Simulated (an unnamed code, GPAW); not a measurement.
## TePtSe (model structure): what the settings do to the optical spectrum

How far do the settings move the optical read-outs of TePtSe (model structure)? The cell was made here by substitution or stacking, whether or not such a phase is known. The cell is first relaxed with the unnamed code.

Program: GPAW 26.7.0. Level of theory: DFT, RPBE, plane-wave PAW (GPAW data sets), scalar-relativistic, RPA, optical limit. Results are calculated unless marked as measured.

### Step 1. The structure

The cell holds 3 atoms: 1 Pt, 1 Te and 1 Se. Its edges and angles: a = 3.825 Å, b = 3.825 Å, c = 28.981 Å, α = 90.0°, β = 90.0°, γ = 120.0°. All Ni replaced by Pt in a single layer of NiTeSe. Vacuum lies along c. The height across the vacuum is the one that the program set for its solve, not the one typed.

### Step 2. Relaxation

The structure was built or cut out here, so it is relaxed before any spectrum is computed.

This step: DFT, RPBE, plane-wave PAW, default files, scalar-relativistic, relaxation (unnamed code).

Contents of input.yaml:

```yaml
crystal:
  lattice:
    - [3.8245744113, -2.9e-09, 0.0]
    - [-1.9122872032, 3.3121786003, 0.0]
    - [0.0, 0.0, 18.51915103]
  atoms:
    - { symbol: Pt, position: [0.3333333333, 0.6666666667, 0.50552657] }
    - { symbol: Te, position: [0.6666666667, 0.3333333333, 0.43006232] }
    - { symbol: Se, position: [0.0, 0.0, 0.56993768] }
  periodic: [true, true, false]
kpoints:
  mp_grid: { grid: [7, 7, 1] }
scf:
  occupations: { method: fermi_dirac, width: 0.05 }
hamiltonian:
  xc: rpbe
output:
  forces: true
  stress: true
relax:
  f_tol: 0.02
  max_steps: 50
  cell: {}
```

On the command line:

```bash
$ dft run input.yaml --threads 1 --pin off --max-ram 4096MiB --backend cpu --events-out ev --progress --plain --runs-dir out
```

Numbers of over 12 decimals in the logs are rounded to 6 here.

What it wrote:

```text
[...]
F+E_penalty+E_count = -25001.90243544 eV   max|allowed force component| = 1.302e-2 eV/Å   (the final SCF, on the basis selected at the relaxed cell)
  cell:  # Å, volume = 386.8972 Å³
    - [3.926248, -2.9406588901915025e-9, 0]
    - [-1.963124, 3.400230, 0]
    - [0, 0, 28.980746]
  atoms:
    - { symbol: Pt, position: [0.333333, 0.666667, 0.321990] }
    - { symbol: Te, position: [0.666667, 0.333333, 0.273525] }
    - { symbol: Se, position: [3.7897208142551405e-19, 1.894860405161072e-18, 0.366540] }
[key lines of the parts left out:]
SCF converged after 10 iterations
Free energy (F): -25001.902435 eV
Fermi energy:    -4.654879 eV
P = ½ c Tr σ = 0.0052 N/m
```

It took 42 s on 1 thread of Arm Neoverse V2, shared host; peak memory 0.52 GiB.

With the open boundary the program solves in a cell lengthened to 29.0 Å along the normal; volumes below are of that cell.

The steps of the relaxation:

```tsv
step	energy less that of the first step (eV)	largest force component (eV/Å)	volume (Å³)
1	0.0000	1.5399	367.12
2	-0.0634	1.1198	377.06
3	-0.1851	0.2258	385.49
4	-0.1882	0.0467	386.86
5	-0.1883	0.0131	386.90
6*	-0.1890	0.0130	386.90
```

Relaxation steps marked * repeat the geometry before them on a plane-wave basis chosen anew for their cell, so energy and pressure can jump there.

Forces are held to the 6 operations that the run works with; a distortion that breaks them can't arise in this run.

```tsv
cell as run	before	after	change
a (Å)	3.825	3.926	+2.7 %
b (Å)	3.825	3.926	+2.7 %
```

The atoms that moved most (Å, along periodic axes as changes of fractional coordinates times the final cell, across vacuum about the mean position):

```tsv
atom	dx	dy	dz	length
Se3	0.000	0.000	0.068	0.068
Te2	0.000	0.000	-0.037	0.037
Pt1	0.000	0.000	-0.030	0.030
```

Final coordinates:

```cif
data_structure
_symmetry_space_group_name_H-M 'P 1'
_symmetry_Int_Tables_number 1
_cell_length_a 3.9262
_cell_length_b 3.9262
_cell_length_c 28.9807
_cell_angle_alpha 90.000
_cell_angle_beta 90.000
_cell_angle_gamma 120.000
_cell_volume 386.90
loop_
_atom_site_label
_atom_site_type_symbol
_atom_site_fract_x
_atom_site_fract_y
_atom_site_fract_z
_atom_site_occupancy
Pt1 Pt 0.33333 0.66667 0.32199 1
Te2 Te 0.66667 0.33333 0.27353 1
Se3 Se 0.00000 0.00000 0.36654 1
```

The relaxation ends with a largest force component of 0.013 eV/Å.

### Step 3. Ground state

The self-consistent density comes first; it also tells whether there is a gap, which decides the occupations and the need for a Drude term.

This step: DFT, RPBE, plane-wave PAW (GPAW data sets), scalar-relativistic, ground state (GPAW 26.7.0).

The cell differs from the one that the last finished run ended in (c 28.981 → 18.519 Å).

Contents of gs.py:

```python
from ase import Atoms
from ase.dft.bandgap import bandgap
from gpaw import GPAW, PW, FermiDirac

atoms = Atoms(['Pt', 'Te', 'Se'],
              cell=[[3.926247934294, -0.000000002922, 0.000000000000],
                    [-1.963123964616, 3.400230454116, 0.000000000000],
                    [0.000000000000, 0.000000000000, 18.519151030000]],
              scaled_positions=[[0.333333333333, 0.666666666667, 0.503063493600],
                                [0.666666666667, 0.333333333333, 0.427220311800],
                                [0.000000000000, 0.000000000000, 0.572779688200]],
              pbc=[True, True, False])
atoms.calc = GPAW(mode=PW(500), xc='RPBE', kpts={'size': (7, 7, 1), 'gamma': True},
                  occupations=FermiDirac(0.05), maxiter=150, txt='gs.txt')
print('energy (eV)', atoms.get_potential_energy())
print('Fermi level (eV)', atoms.calc.get_fermi_level())
print('valence electrons', atoms.calc.get_number_of_electrons())
print('gap (eV)', bandgap(atoms.calc, output=None)[0])
print('direct gap (eV)', bandgap(atoms.calc, direct=True, output=None)[0])
atoms.calc.write('gs.gpw')
```

On the command line:

```bash
$ OMP_NUM_THREADS=1 python gs.py
```

What it wrote:

```text
__  _  _
 | _ |_)|_||  |
 |__||  | ||/\| - 26.7.0

Versions:
  Python: 3.12.14
  ASE:    3.29.0
  Numpy:  2.5.5
  Scipy:  1.18.1
  Libxc:  7.0.0

Input parameters:
  mode=PW(ecut=500.0),
  kpts=MonkhorstPack(size=(7, 7, 1), gamma=True),
  maxiter=150,
  occupations=Occupations(name='fermi-dirac', width=0.05, fixmagmom=False),
  xc=XC(name='RPBE')

Diagonalizing LCAO Hamiltonian
Converting LCAO to pw mode

       SePt

[...]
|         18 |         3.294 |     0.000 |
|         19 |         3.718 |     0.000 |

Gap: 1.099 eV
Transition (v -> c):
  (s=0, k=0, n=13, [0.00, 0.00, 0.00]) -> (s=0, k=6, n=14, [0.43, 0.29, 0.00])
Direct/indirect transitions are different
Direct gap: 1.410 eV
Transition at: (s=0, k=2, n=13, [0.29, -0.14, 0.00])
vacuum-level: 3.515  # V

--- standard output ---
energy (eV) -12.983970
Fermi level (eV) -1.151381
valence electrons 28.0
gap (eV) 1.099037
direct gap (eV) 1.409502
[key lines of the parts left out:]
Converged in 16 steps
Free energy:     -12.983973
dipole moment: (-6.378173, -12.981302, -0.082046)  # |e|*Ang
```

This step gave:

* energy: -12.98 eV
* Fermi energy: -1.151 eV
* gap on the k-mesh: 1.099 eV
* direct gap on the mesh: 1.410 eV
* electrons: 28

There is a gap, 1.10 eV on this mesh (points off the mesh can give less), so no carriers' term is needed.

### Step 4. Bands for the response

At the fixed density, many empty bands are solved on the mesh of the response, since the spectrum sums over them.

This step: DFT, RPBE, plane-wave PAW (GPAW data sets), scalar-relativistic, bands at fixed density (GPAW 26.7.0).

Contents of nscf.py:

```python
from ase.dft.bandgap import bandgap
from gpaw import GPAW, FermiDirac

calc = GPAW('gs.gpw').fixed_density(kpts={'size': (24, 24, 1), 'gamma': True}, nbands=60, convergence={'bands': 54},
                                    occupations=FermiDirac(0.001), txt='nscf.txt')
print('gap (eV)', bandgap(calc, output=None)[0])
print('direct gap (eV)', bandgap(calc, direct=True, output=None)[0])
print('top band over the Fermi level (eV)', min(calc.get_eigenvalues(kpt=k)[53] for k in range(len(calc.get_ibz_k_points()))) - calc.get_fermi_level())
calc.write('full.gpw', mode='all')
```

On the command line:

```bash
$ OMP_NUM_THREADS=1 python nscf.py
```

What it wrote:

```text
Diagonalizing LCAO Hamiltonian
Converting LCAO to pw mode
convergence criteria:
- Maximum integral of absolute [eigenst]ate change: 4e-08 eV^2 / valence electron
maximum number of iterations: 150

SCF iterations
|iter     |      energy | eigst |  dens |
|iter:   1||             | +3.56 |       |
|iter:   2||             | +2.12 |       |
|iter:   3||             | +1.15 |       |
[...]
|iter:  13||             | -6.67 |       |
|iter:  14||             | -7.21 |       |
|iter:  15||             | -7.57c|       |
SCF steps: 15
  __  _  _
 | _ |_)|_||  |
 |__||  | ||/\| - 26.7.0

Versions:
  Python: 3.12.14
  ASE:    3.29.0
  Numpy:  2.5.5
  Scipy:  1.18.1
  Libxc:  7.0.0

Input parameters:
  mode=PW(ecut=500.0),
  convergence={'bands': 54},
  gpts=array([21, 21, 96]),
  kpts=MonkhorstPack(size=(24, 24, 1), gamma=True),
  maxiter=150,
  nbands=60,
  occupations=Occupations(name='fermi-dirac', width=0.001, fixmagmom=False),
  parallel={},
  xc=XC(name='RPBE')

--- standard output ---
gap (eV) 1.060069
direct gap (eV) 1.162905
top band over the Fermi level (eV) 17.315487
```

This step gave:

| Item | Value |
| --- | --- |
| gap on the k-mesh | 1.060 eV |
| direct gap on the mesh | 1.163 eV |

### Step 5. Dielectric function, RPA

Local fields let the induced charge screen the field inside the cell, which as a rule lowers ε, most along directions where the density is uneven.

This step: DFT, RPBE, plane-wave PAW (GPAW data sets), scalar-relativistic, RPA, optical limit (GPAW 26.7.0).

Contents of df.py:

```python
from gpaw.response.df import DielectricFunction

df = DielectricFunction('full.gpw', frequencies={'type': 'nonlinear', 'domega0': 0.03, 'omega2': 8},
                        ecut=50,
                        eta=0.05,
                        nbands=54,
                        truncation='2D',
                        txt='df.txt')
for direction in ['x', 'z']:
    df.get_polarizability(xc='RPA', direction=direction, filename=f'df_{direction}.csv')
```

On the command line:

```bash
$ OMP_NUM_THREADS=1 python df.py
```

What it wrote:

```text
Using integrator: PointIntegrator
NonLinearFrequencyDescriptor(from 0.000 to 73.623 eV, 511 points)
Nonperiodic BCs:  [False False  True]
Using integrator: PointIntegrator
NonLinearFrequencyDescriptor(from 0.000 to 73.623 eV, 511 points)
Nonperiodic BCs:  [False False  True]

Calculating chi0 body with:
    Ground state adapter containing:
    Number of spins: 1
    Number of kpoints: 576
    Number of irreducible kpoints: 61
    Number of completely occupied states: 14
    Number of partially occupied states: 14

    Linear response parametrization:
    q_c: [0.0, 0.0, 0.0]
[...]
Calculating chi0 optical extensions with:
    Ground state adapter containing:
    Number of spins: 1
    Number of kpoints: 576
    Number of irreducible kpoints: 61
    Number of completely occupied states: 14
    Number of partially occupied states: 14

    Linear response parametrization:
    Number of frequency points: 511
    Planewave cutoff: 50.0
    Number of bands: 54
    Number of planewaves: 201
    Broadening (eta): 0.05
Integrating chi0 head and wings.

Symmetries of q_c:
    Direct symmetries (Uq -> q): 6
    Indirect symmetries (TUq -> q): 6
In total 12 allowed symmetries.

61 groups of equivalent kpoints. 89.409722% reduction.

Integral kind: spectral function wings
```

Numbers from this step:

| Quantity | Value |
| --- | --- |
| static polarisability along x | 8.608 Å |

The absorbance of the free sheet, E ∥ x has structure finer than the step of the table below, so its rows give means over 0.5 eV, whole bins alone (the curve runs from 0 to 17.3 eV). Peaks (eV: height): 1.70: 12.7, 2.62: 12.5, 3.43: 11.3, 5.71: 19.2, 6.44: 14.6, 10.95: 9.39.

Sum at mesh points, not converged in k; values under the direct gap are tails of Lorentzian lines. Absorbance of the free sheet, E ∥ x against photon energy; means over each step:

photon energy (eV), absorbance of the free sheet, E ∥ x (%) and a bar:
```
      0.5        0.1 
      1.0        2.0 ####
      1.5       10.4 #####################
      2.0        9.7 ###################
      2.5       10.1 ####################
      3.0        9.6 ###################
      3.5        8.7 ##################
      4.0        6.2 ############
      4.5        6.0 ############
      5.0        7.1 ##############
      5.5       14.9 ##############################
      6.0       14.8 ##############################
      6.5       11.7 ########################
      7.0        5.7 ###########
      7.5        5.1 ##########
      8.0        4.1 ########
      8.5        4.5 #########
      9.0        5.8 ############
      9.5        5.8 ############
     10.0        6.3 #############
     10.5        7.2 ##############
     11.0        8.1 ################
     11.5        7.2 ##############
     12.0        6.0 ############
     12.5        6.2 ############
     13.0        5.3 ##########
     13.5        5.0 ##########
     14.0        5.2 ##########
     14.5        4.4 #########
     15.0        4.8 #########
     15.5        4.8 ##########
     16.0        4.2 ########
     16.5        3.5 #######
     17.0        3.4 #######
```

### Step 6. Fewer bands

Transitions reach only as high as the empty bands summed, and the bands left out also lower the static response.

df.py, as its differences from that of step 5:

```diff
@@ -5,6 +5,6 @@
                         eta=0.05,
-                        nbands=54,
+                        nbands=27,
                         truncation='2D',
                         txt='df.txt')
-for direction in ['x', 'z']:
+for direction in ['x']:
     df.get_polarizability(xc='RPA', direction=direction, filename=f'df_{direction}.csv')
```

On the command line:

```bash
$ OMP_NUM_THREADS=1 python df.py
```

What it wrote:

```text
Using integrator: PointIntegrator
NonLinearFrequencyDescriptor(from 0.000 to 63.696 eV, 495 points)
Nonperiodic BCs:  [False False  True]
Using integrator: PointIntegrator
NonLinearFrequencyDescriptor(from 0.000 to 63.696 eV, 495 points)
Nonperiodic BCs:  [False False  True]

Calculating chi0 body with:
    Ground state adapter containing:
    Number of spins: 1
    Number of kpoints: 576
    Number of irreducible kpoints: 61
    Number of completely occupied states: 14
    Number of partially occupied states: 14

    Linear response parametrization:
    q_c: [0.0, 0.0, 0.0]
[...]
Calculating chi0 optical extensions with:
    Ground state adapter containing:
    Number of spins: 1
    Number of kpoints: 576
    Number of irreducible kpoints: 61
    Number of completely occupied states: 14
    Number of partially occupied states: 14

    Linear response parametrization:
    Number of frequency points: 495
    Planewave cutoff: 50.0
    Number of bands: 27
    Number of planewaves: 201
    Broadening (eta): 0.05
Integrating chi0 head and wings.

Symmetries of q_c:
    Direct symmetries (Uq -> q): 6
    Indirect symmetries (TUq -> q): 6
In total 12 allowed symmetries.

61 groups of equivalent kpoints. 89.409722% reduction.

Integral kind: spectral function wings
```

Read-outs, printed or worked out from the files:

```
static polarisability along x : 8.464 Å
```

The runs together. The absorbance of the free sheet by photon energy; read off at these points:

```tsv
photon energy (eV)	base run (%)	fewer bands (%)
0.00	0	0
0.50	0.0495	0.0490
1.00	0.725	0.718
1.50	11.4	11.3
1.70	12.7	12.5
2.00	9.73	9.67
2.50	11.4	11.3
2.62	12.5	12.4
3.00	9.08	9.19
3.43	11.2	11.4
3.50	10.0	10.2
4.00	6.44	6.53
4.50	5.69	5.73
5.00	7.16	7.18
5.50	15.2	-
5.71	19.1	-
6.00	15.4	-
6.50	13.7	-
7.00	5.58	-
7.50	5.33	-
8.00	4.01	-
8.50	4.69	-
9.00	6.07	-
9.50	5.63	-
10.00	6.23	-
10.50	7.50	-
11.00	8.90	-
11.50	7.24	-
12.00	5.96	-
12.50	6.14	-
13.00	5.02	-
13.50	4.93	-
14.00	5.23	-
14.50	4.45	-
15.00	4.72	-
15.50	4.82	-
16.00	4.26	-
16.50	3.35	-
17.00	3.48	-
```

The static polarisability goes from 8.61 to 8.46 Å.

### Step 7. Scissors of 1 eV

The gap is opened by hand; the transitions move up and the static response falls.

df.py, as its differences from that of step 6:

```diff
@@ -5,4 +5,5 @@
                         eta=0.05,
-                        nbands=27,
+                        nbands=54,
                         truncation='2D',
+                        eshift=1,
                         txt='df.txt')
```

On the command line:

```bash
$ OMP_NUM_THREADS=1 python df.py
```

What it wrote:

```text
Using integrator: PointIntegrator
NonLinearFrequencyDescriptor(from 0.000 to 73.623 eV, 511 points)
Nonperiodic BCs:  [False False  True]
Using integrator: PointIntegrator
NonLinearFrequencyDescriptor(from 0.000 to 73.623 eV, 511 points)
Nonperiodic BCs:  [False False  True]

Calculating chi0 body with:
    Ground state adapter containing:
    Number of spins: 1
    Number of kpoints: 576
    Number of irreducible kpoints: 61
    Number of completely occupied states: 14
    Number of partially occupied states: 14

    Linear response parametrization:
    q_c: [0.0, 0.0, 0.0]
[...]
Calculating chi0 optical extensions with:
    Ground state adapter containing:
    Number of spins: 1
    Number of kpoints: 576
    Number of irreducible kpoints: 61
    Number of completely occupied states: 14
    Number of partially occupied states: 14

    Linear response parametrization:
    Number of frequency points: 511
    Planewave cutoff: 50.0
    Number of bands: 54
    Number of planewaves: 201
    Broadening (eta): 0.05
Integrating chi0 head and wings.

Symmetries of q_c:
    Direct symmetries (Uq -> q): 6
    Indirect symmetries (TUq -> q): 6
In total 12 allowed symmetries.

61 groups of equivalent kpoints. 89.409722% reduction.

Integral kind: spectral function wings
```

This step gave:

| Item | Value |
| --- | --- |
| static polarisability along x | 6.031 Å |

The sum runs over mesh points 0.08 Å⁻¹ apart with no interpolation, so peaks are partly noise of the mesh and static values carry its error.

The absorbance of the free sheet has structure finer than the step of the table below, so its rows give means over 0.5 eV, whole bins alone (the curve runs from 0 to 17.3 eV). Peaks (eV: height): base run 1.70: 12.7, 2.62: 12.5, 3.43: 11.3, 5.71: 19.2, 6.44: 14.6, 10.95: 9.39; scissors of 1 eV 2.70: 18.7, 3.64: 16.7, 4.20: 13.7, 4.42: 14.2, 6.71: 21.8, 7.44: 16.6, 11.94: 10.1.

The runs together. Table of absorbance of the free sheet by photon energy; means over each step:

```tsv
photon energy (eV)	base run (%)	scissors of 1 eV (%)
0.5	0.0612	0.0113
1.0	1.95	0.0546
1.5	10.4	0.214
2.0	9.66	3.58
2.5	10.1	16.2
3.0	9.55	14.0
3.5	8.73	13.8
4.0	6.22	12.6
4.5	6.01	11.2
5.0	7.14	7.77
5.5	14.9	7.34
6.0	14.8	8.54
6.5	11.7	17.2
7.0	5.69	17.0
7.5	5.14	13.4
8.0	4.11	6.52
8.5	4.51	5.83
9.0	5.81	4.65
9.5	5.82	5.06
10.0	6.30	6.46
10.5	7.24	6.44
11.0	8.11	6.93
11.5	7.22	7.93
12.0	6.05	8.83
12.5	6.20	7.84
13.0	5.26	6.55
13.5	4.96	6.70
14.0	5.15	5.68
14.5	4.38	5.35
15.0	4.77	5.56
15.5	4.80	4.72
16.0	4.18	5.13
16.5	3.47	5.15
17.0	3.41	4.48
```

The static polarisability goes from 8.61 to 6.03 Å.

(Part 1 of 2 ends here.)

[Machine, clock and banner lines and Python warnings are left out of the logs.]

[Logs are printed without paths, hosts, clocks, repeated set-up lines and the standing remarks that a program may print on its own settings, such as how far it seeks lower states.]

[Hosts, paths, dates, database ids (printed as entryN), source tags and the programs' standing remarks are cut or masked in the printed files.]
